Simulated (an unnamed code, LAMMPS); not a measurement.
# Aqueous Cd2+ and Cl-, 2.5 mol of salt per kg of water at 300 K (141 atoms): cost and accuracy of settings

Aim: see how far forces, energy, pressure and gap of aqueous Cd2+ and Cl-, 2.5 mol of salt per kg of water at 300 K (141 atoms) move when the settings change, and what each change costs. A setting counts as converged where the r.m.s. difference of forces stays under 1 % of the r.m.s. force.

Main program and level: unnamed code; Kohn-Sham DFT, PBE+D3(BJ), PAW (set soft_2), plane waves.

## 1. The starting structure

The cell holds 141 atoms: 45 O, 90 H, 2 Cd and 4 Cl. Its edges and angles: a = 11.231 Å, b = 11.231 Å, c = 11.231 Å, α = 90.0°, β = 90.0°, γ = 90.0°. 45 H2O, 2 Cd2+, 4 Cl- placed at random, at 1.38 g/cm³; overlaps pushed apart, then 10 ps at 420 K with divalent ions of Li, Roberts, Chakravorty and Merz (J. Chem. Theory Comput. 9, 2733 (2013)); Joung-Cheatham ions (J. Phys. Chem. B 112, 9020 (2008)); SPC/E water (Berendsen, Grigera and Straatsma, J. Phys. Chem. 91, 6269 (1987)). Snapshot after 20 ps at 300 K and fixed volume.

Before any run, some limits are plain. The network of contacts between molecules at the start is that of the classical potential that made the cell, and needn't be the one that DFT or experiment would give. The density was typed from a rule of thumb and may lie off the real one at this temperature. Only the Γ point is sampled in the main run, in a cell whose shortest periodic width is 11 Å.

## 2. The classical run that made the cell

A classical potential supplies the starting structure, since it reaches far longer times than DFT.

This step: classical MD, divalent ions of Li, Roberts, Chakravorty and Merz (J. Chem. Theory Comput. 9, 2733 (2013)); Joung-Cheatham ions (J. Phys. Chem. B 112, 9020 (2008)); SPC/E water (Berendsen, Grigera and Straatsma, J. Phys. Chem. 91, 6269 (1987)) (LAMMPS 22 Jul 2025 - Update 4).

in.lmp reads:

```
# aqueous Cd2+ and Cl-, 2.5 mol of salt per kg of water
units real
atom_style full
boundary p p p
bond_style harmonic
angle_style harmonic
dihedral_style opls
improper_style harmonic
special_bonds lj 0 0 0.5 coul 0 0 0.75
read_data data.lmp
neigh_modify delay 0 every 1 check yes one 4000
comm_modify cutoff 12.0
timestep 0.5
thermo_style custom step time temp pe press density
thermo_modify norm yes
# push overlapping molecules apart
pair_style soft 2.6
pair_coeff * * 0.0
variable a equal ramp(1,60)
fix ad all adapt 1 pair soft a * * v_a
velocity all create 420 358489 mom yes dist gaussian
fix lim all nve/limit 0.03
fix lan all langevin 420 420 50 358490 zero yes
thermo 1000
run 3000 post no
unfix ad
pair_style lj/cut/coul/long 9.0
pair_modify mix arithmetic tail yes
pair_coeff 1 1 0.1553 3.1660   # O
pair_coeff 2 2 0.0000 1.0000   # H
pair_coeff 3 3 0.0177 2.5159   # Cd
pair_coeff 4 4 0.0128 4.8305   # Cl
kspace_style pppm 1.0e-4
thermo 100
# [... 17 lines left out ...]
compute msd all msd com yes
thermo 5000
fix md all nvt temp 300 300 100
run 20000 post no
print "== T300: mean square displacement over the hold $(c_msd[4]:%.2f) A^2"
unfix md
uncompute msd
write_dump all custom T300.dump id type xs ys zs modify sort id
```

Started as:

```
> lmp -in in.lmp -log none -nocite
```

Numbers of over 12 decimals in the logs are rounded to 6 here.

Output:

```text
LAMMPS (22 Jul 2025 - Update 4)
Reading data file ...
  orthogonal box = (0 0 0) to (11.23103 11.23103 11.23103)
  141 atoms
  orthogonal box = (0 0 0) to (11.23103 11.23103 11.23103)
  90 bonds
  45 angles
   Step          Time           Temp          PotEng         Press         Density
         0   0              420            0.1819601      9583.2957      1.3799983
      1000   500            367.22318      1.0029309      39489.486      1.3799983
      2000   1000           369.51938      0.96234267     33693.862      1.3799983
      3000   1500           418.22869      0.78617824     57691.308      1.3799983
[... 29 lines left out ...]
   Step          Time           Temp          PotEng         Press         Density
[... 4 lines left out ...]
   Step          Time           Temp          PotEng         Press         Density
[... 2 lines left out ...]
     25000   24000          291.19403     -12.046971      3056.8107      1.3799983
     30000   29000          317.0282      -12.019101      3234.4722      1.3799983
     35000   34000          284.46207     -12.167846     -38.631964      1.3799983
     37000   36000          300.3179      -12.205619     -134.61749      1.3799983
== T300: mean square displacement over the hold 11.35 A^2
```

The input also reads data.lmp (atoms, bonds and types; not printed here).

## 3. Plane-wave single point

The first run fixes the reference, at a cutoff of 420 eV.

input.yaml reads:

```yaml
crystal:
  lattice:
    - [11.23103, 0.0, 0.0]
    - [0.0, 11.23103, 0.0]
    - [0.0, 0.0, 11.23103]
  atoms:
    - { symbol: O, position: [0.58325, 0.45432, 0.89967] }
    - { symbol: H, position: [0.59065, 0.52346, 0.84406] }
    - { symbol: H, position: [0.50814, 0.46208, 0.94685] }
    - { symbol: O, position: [0.74466, 0.88118, 0.50448] }
    - { symbol: H, position: [0.83036, 0.9053, 0.50352] }
    - { symbol: H, position: [0.73648, 0.79932, 0.47041] }
    - { symbol: O, position: [0.86655, 0.41554, 0.32814] }
    - { symbol: H, position: [0.88685, 0.33302, 0.35474] }
    - { symbol: H, position: [0.77854, 0.42212, 0.31638] }
    - { symbol: O, position: [0.02995, 0.53371, 0.50426] }
    - { symbol: H, position: [0.96775, 0.58586, 0.54088] }
    - { symbol: H, position: [0.09662, 0.52195, 0.56209] }
    - { symbol: O, position: [0.27539, 0.82417, 0.18] }
    - { symbol: H, position: [0.26517, 0.74474, 0.21891] }
    - { symbol: H, position: [0.26102, 0.8164, 0.09247] }
    - { symbol: O, position: [0.54581, 0.0411, 0.54264] }
    - { symbol: H, position: [0.61407, 0.98671, 0.525] }
    - { symbol: H, position: [0.51822, 0.02794, 0.62627] }
    - { symbol: O, position: [0.34907, 0.49026, 0.99946] }
    - { symbol: H, position: [0.352, 0.50499, 0.08722] }
    - { symbol: H, position: [0.30445, 0.5563, 0.95976] }
    - { symbol: O, position: [0.88892, 0.59181, 0.70395] }
    - { symbol: H, position: [0.93565, 0.55489, 0.77014] }
    - { symbol: H, position: [0.86407, 0.67402, 0.72742] }
    - { symbol: O, position: [0.95446, 0.99472, 0.03433] }
    - { symbol: H, position: [0.02542, 0.01763, 0.083] }
    - { symbol: H, position: [0.94674, 0.90603, 0.03303] }
    - { symbol: O, position: [0.63273, 0.39263, 0.2903] }
    - { symbol: H, position: [0.57203, 0.38358, 0.35482] }
    - { symbol: H, position: [0.61933, 0.33043, 0.22802] }
    - { symbol: O, position: [0.591, 0.21945, 0.09576] }
    - { symbol: H, position: [0.63237, 0.14293, 0.11476] }
    [... 103 atom lines left out ...]
    - { symbol: Cd, position: [0.03425, 0.50665, 0.31799] }
    - { symbol: Cd, position: [0.33091, 0.99586, 0.21856] }
    - { symbol: Cl, position: [0.24705, 0.57193, 0.299] }
    - { symbol: Cl, position: [0.10885, 0.60698, 0.90846] }
    - { symbol: Cl, position: [0.53226, 0.75669, 0.92131] }
    - { symbol: Cl, position: [0.11815, 0.05326, 0.26241] }
kpoints:
  mp_grid: { grid: [1, 1, 1] }
hamiltonian:
  xc: pbe
  dispersion: d3bj
scf:
  occupations: { method: fermi_dirac, width: 0.025 }
output:
  forces: true
  stress: true
  populations: true
  dos:
    method: { smearing: { sigma: 0.15 } }
    de: 0.1
    projected: { site_lists: { Cd: [Cd], Cl: [Cl], H: [H], O: [O] } }
  eigenvalues: true
  write_density: true
  write_potential: true
  volumetric_format: npy
  elf: true
```

Started as:

```
> dft run input.yaml --threads 8 --pin off --max-ram 15872MiB --backend cpu --events-out ev --progress --plain --runs-dir out
```

Output:

```text
Engine: dft, x86_64-unknown-linux-gnu
Pseudopotentials: kind: paw
Pseudopotential: O, paw, valence charge 6, recommended cutoff 420 eV (normal), O.paw
Pseudopotential: H, paw, valence charge 1, recommended cutoff 420 eV (normal), H.paw
Pseudopotential: Cd, paw, valence charge 20, recommended cutoff 420 eV (normal), Cd.paw
Pseudopotential: Cl, paw, valence charge 7, recommended cutoff 420 eV (normal), Cl.paw
[... 5 lines on functional and potentials left out ...]
Crystal: 141 atoms, lattice volume = 1416.638 Å³
Basis set: ecut = 420 eV, 27633 PW (Γ), exchange–correlation on 160×160×160 points (8 copies of the dense FFT grid, shifted against one another)
Bands: 355, of which v1, the nominal top of the filled ones, is band 214 counted from 1 (213 counted from 0)
Symmetry: 1 space group operations
Space group: P1 (ITA 1), of the structure as read, at distance tolerance 1.1e-4 Å
k-points: 1
[... 9 lines on functional and potentials left out ...]
Initial density: superposition of atomic densities (neutral atoms: chi_scale 0, normalization atom), corrected by the library's trained network
Initial wavefunctions: pseudopotential atomic-orbital guess
Functional: x = pbe(κ = 0.804, μ = 0.219515), c = pbe(β = 0.066725)
SCF iter   1: F=—  HF=-47819.125821 eV  |F-HF|=—  |Δ(HF+E_count)|=         —  Δρ=2.99e-3  dr2=1.79e-1  ethr=1.77e-3  ⟨swp⟩=6.0  Hψ=1627  notcnv=0  defer=55
preconditioner: auto → Resta (q_TF=auto, 2.235 Å⁻¹)  ε∞=2.3  [insulator: Δε(μ)=4.006 eV  Ē_g=17.293 eV  σ=0.025 eV  W_gap=1.00  n_scr=250 (ndim 8)  ℏωp=20.0 eV  f_vac=0.245  D(μ)=0.00/eV (n_scr^D=0)  ε∞_Penn≈2.3]
SCF iter   2: F=—  HF=-47819.044561 eV  |F-HF|=—  |Δ(HF+E_count)|=   8.13e-2  Δρ=1.48e-3  dr2=4.04e-2  ethr=4.18e-5  ⟨swp⟩=2.0  Hψ=622  notcnv=0  defer=134
SCF iter   3: F=—  HF=-47819.015169 eV  |F-HF|=—  |Δ(HF+E_count)|=   2.94e-2  Δρ=6.41e-4  dr2=9.86e-3  ethr=9.43e-6  ⟨swp⟩=2.0  Hψ=434  notcnv=0  defer=134
SCF iter   4: F=—  HF=-47819.011956 eV  |F-HF|=—  |Δ(HF+E_count)|=   3.21e-3  Δρ=2.13e-4  dr2=7.08e-4  ethr=2.30e-6  ⟨swp⟩=2.0  Hψ=434  notcnv=0  defer=134
SCF iter   5: F=—  HF=-47819.011914 eV  |F-HF|=—  |Δ(HF+E_count)|=   4.23e-5  Δρ=1.00e-4  dr2=1.14e-4  ethr=1.65e-7  ⟨swp⟩=2.0  Hψ=427  notcnv=0  defer=134
SCF iter   6: F=—  HF=-47819.011926 eV  |F-HF|=—  |Δ(HF+E_count)|=   1.24e-5  Δρ=3.20e-5  dr2=1.06e-5  ethr=2.66e-8  ⟨swp⟩=3.0  Hψ=427  notcnv=0  defer=134
SCF iter   7: F=—  HF=-47819.009888 eV  |F-HF|=—  |Δ(HF+E_count)|=   2.04e-3  Δρ=8.96e-6  dr2=1.09e-6  ethr=2.47e-9  ⟨swp⟩=2.0  Hψ=563  notcnv=0  defer=134
SCF iter   8: F=—  HF=-47819.009888 eV  |F-HF|=—  |Δ(HF+E_count)|=   5.84e-7  Δρ=3.47e-6  dr2=1.49e-7  ethr=2.55e-10  ⟨swp⟩=2.0  Hψ=434  notcnv=0  defer=134
SCF iter   9: F=-47819.009888 eV  HF=-47819.009888 eV  |F-HF|=3.66e-9  |Δ(HF+E_count)|=   4.83e-8  Δρ=1.32e-6  dr2=2.05e-8  ethr=2.34e-11  ⟨swp⟩=19.0  Hψ=3038  notcnv=0
SCF 1 converged in 9 iterations: F = -47819.009888 eV  dr2 = 2.05e-8
  greatest PAW one-centre occupation: 1.001 electrons in one spin orbital (limit 2), on the Cd atom at site 136 (counted from 0), in its partial waves of l = 1
SCF converged after 9 iterations
Free energy (F): -47819.009888 eV
Harris-Foulkes:  -47819.009888 eV  (|F-HF|=3.66e-9)
Internal energy: -47819.009888 eV  (E = F + TS)
E sigma→0 (E₀):  -47819.009888 eV
Fermi energy:    0.798544 eV
--- Per-component energies (eV) ---
  E_band       = -4598.684089
  E_kinetic    = 10758.536195
  E_local      = -41701.367128  (includes V_loc(G=0)·N_el)
  E_nonlocal   = 2505.829281
  E_hartree    = 16383.203234
  E_xc         = -4868.547991
  E_vxc        = -6154.662805  (∫ρ·V_xc dr)
  E_paw        = -17997.402088  (= ΣΔE_a)
  E_vpaw       = -2773.428451  (= ΣTr[D̂ρ^β])
  E_aug_tail   = 0.008895  (compensation charges beyond the density's cutoff)
  E_ewald      = -12893.173420
  E_disp       = -6.096867  (pairwise vdW)
  E_smearing   = -0.000000  (= −TS)
  E_closure    = 0.000000  (closes the sum)
  Σ components = -47819.009888   (vs F -47819.009888, Δ=0.00e0)
--- Forces (eV/Å), atoms counted from 1 ---
  atom   1  O     -0.06494621     0.47088059    -0.13960759
  atom   2  H     -0.33510183    -0.95308666     0.87699841
  atom   3  H      0.39525692     0.44010815    -0.69011613
  atom   4  O      0.45416877     0.63997988     0.24181217
  atom   5  H     -0.87114425    -0.51322143    -0.53423370
  atom   6  H      0.54529125     0.20414296     0.64172615
  atom   7  O     -0.95382915    -1.02939285     0.29217040
  atom   8  H     -0.71321750     0.44548084    -0.32400151
  atom   9  H      0.34192454    -0.40136165     0.06771832
  atom  10  O     -0.67722318     0.74967534     1.64836748
  atom  11  H      0.90749409    -0.83008453    -0.09473364
  atom  12  H     -0.37616721     0.32563507     0.06716766
  atom  13  O     -0.95930471    -2.61103078    -0.70468398
  atom  14  H     -0.11392391     0.44564182    -0.30678501
[...]
atom 140  Cl    -0.24698982     0.23438185    -0.30682531
  atom 141  Cl    -1.02401074     0.43513761     0.14532965
  max |Σ_I F_I| component: 1.96e-5 eV/Å
--- Stress (GPa, compression-positive) ---
       -0.673145       0.588442       0.354186
        0.588442      -0.451413      -0.130927
        0.354186      -0.130927      -0.407482
  P = ⅓ Tr σ = -0.5107 GPa (-5.107 kbar)
--- Band table (eV) ---
  k-point 0: bands = ["-99.7400", "-99.7270", "-60.9039", "-60.8853", [... 339 levels ...], "11.6227", "11.6609", "11.7319", "11.7474", "11.8025", "11.8147", "11.9215", "11.9522", "11.9779", "12.0518", "12.0650", "12.0859"]
--- Löwdin populations: 141 sites ---
  site symbol       q [e]
     0      O      6.6618
     1      H      0.6092
     2      H      0.6075
[...]
140     Cl      7.5763
  spilling = 0.009742 (of n_electrons = 428.000000)
```

Run time: 10 s. Hardware: 8 threads of Intel Xeon Platinum 8375C at 2.90GHz (Ice Lake), shared host; peak memory 1.9 GiB; 58 s of CPU time.

The run gave:

| Quantity | Value |
| --- | --- |
| free energy | -47819.0099 eV |
| free energy per atom | -339.1419 eV/atom |
| SCF cycles | 9 |
| pressure | -0.5107 GPa |
| r.m.s. force component | 0.6093 eV/Å |
| longest force | 2.973 eV/Å |
| Fermi energy | 0.7985 eV |
| gap (highest filled to lowest empty level) | 3.938 eV |
| spilling of the projection | 0.009742 |

The r.m.s. force component of 0.61 eV/Å and the pressure of -0.51 GPa set the scale for the differences below.

## 4. Functional revPBE+D3(BJ)

This functional strengthens the gradient correction of exchange, which tends to weaken binding against PBE. Besides, the parameters of the dispersion term change with the functional.

This step: Kohn-Sham DFT, revPBE+D3(BJ), PAW (set soft_2), plane waves (unnamed code).

input.yaml, the sections that differ from step 3:

```yaml
hamiltonian:
  xc: revpbe
  dispersion: d3bj
output:
  forces: true
  stress: true
  populations: true
  dos:
    method: { smearing: { sigma: 0.08 } }
    de: 0.1
    projected: { site_lists: { Cd: [Cd], Cl: [Cl], H: [H], O: [O] } }
  eigenvalues: true
# crystal, kpoints, scf: as in step 3
```

Output:

```text
[...]
Crystal: 141 atoms, lattice volume = 1416.638 Å³
Basis set: ecut = 420 eV, 27633 PW (Γ), exchange–correlation on 160×160×160 points (8 copies of the dense FFT grid, shifted against one another)
Bands: 355, of which v1, the nominal top of the filled ones, is band 214 counted from 1 (213 counted from 0)
Symmetry: 1 space group operations
[...]
k-points: 1
[...]
SCF iter   1: F=—  HF=-47912.562162 eV  |F-HF|=—  |Δ(HF+E_count)|=         —  Δρ=4.31e-3  dr2=2.63e-1  ethr=1.77e-3  ⟨swp⟩=6.0  Hψ=1631  notcnv=0  defer=53
[...]
SCF iter   8: F=—  HF=-47912.417636 eV  |F-HF|=—  |Δ(HF+E_count)|=   1.08e-6  Δρ=3.72e-6  dr2=1.68e-7  ethr=2.72e-10  ⟨swp⟩=2.0  Hψ=427  notcnv=0  defer=134
SCF iter   9: F=-47912.417636 eV  HF=-47912.417636 eV  |F-HF|=1.19e-9  |Δ(HF+E_count)|=   1.01e-7  Δρ=1.63e-6  dr2=3.01e-8  ethr=2.34e-11  ⟨swp⟩=13.0  Hψ=2401  notcnv=0
SCF 1 converged in 9 iterations: F = -47912.417636 eV  dr2 = 3.01e-8
[...]
SCF converged after 9 iterations
Free energy (F): -47912.417636 eV
[...]
Internal energy: -47912.417636 eV  (E = F + TS)
E sigma→0 (E₀):  -47912.417636 eV
Fermi energy:    1.027497 eV
[...]
Σ components = -47912.417636   (vs F -47912.417636, Δ=0.00e0)
--- Forces (eV/Å), atoms counted from 1 ---
  atom   1  O     -0.13450287     0.55539277    -0.15595577
  atom   2  H     -0.36033220    -1.00497087     0.94868650
  atom   3  H      0.48728491     0.44893160    -0.75177129
  atom   4  O      0.51344511     0.62506870     0.16115762
[...]
atom 141  Cl    -1.04928353     0.45929194     0.15778458
  max |Σ_I F_I| component: 2.95e-5 eV/Å
--- Stress (GPa, compression-positive) ---
       -0.391831       0.611690       0.377792
        0.611690      -0.135902      -0.130494
        0.377792      -0.130494      -0.123455
  P = ⅓ Tr σ = -0.2171 GPa (-2.171 kbar)
--- Band table (eV) ---
[...]
--- Löwdin populations: 141 sites ---
  site symbol       q [e]
     0      O      6.6613
     1      H      0.6083
     2      H      0.6068
[...]
140     Cl      7.5863
  spilling = 0.009865 (of n_electrons = 428.000000)
```

Wall time 7.9 s (8 threads); peak memory 1.9 GiB; 53 s of CPU time.

Forces differ from the reference by 57 meV/Å r.m.s., 9.4 % of their size; the pressure by +0.29 GPa and the gap by +0.25 eV.

(Continued in part 2 of 4.)

[Logs are printed without paths, hosts, clocks, repeated set-up lines and the standing remarks that a program may print on its own settings, such as how far it seeks lower states.]

[Hosts, paths, dates, database ids (printed as entryN), source tags and the programs' standing remarks are cut or masked in the printed files.]
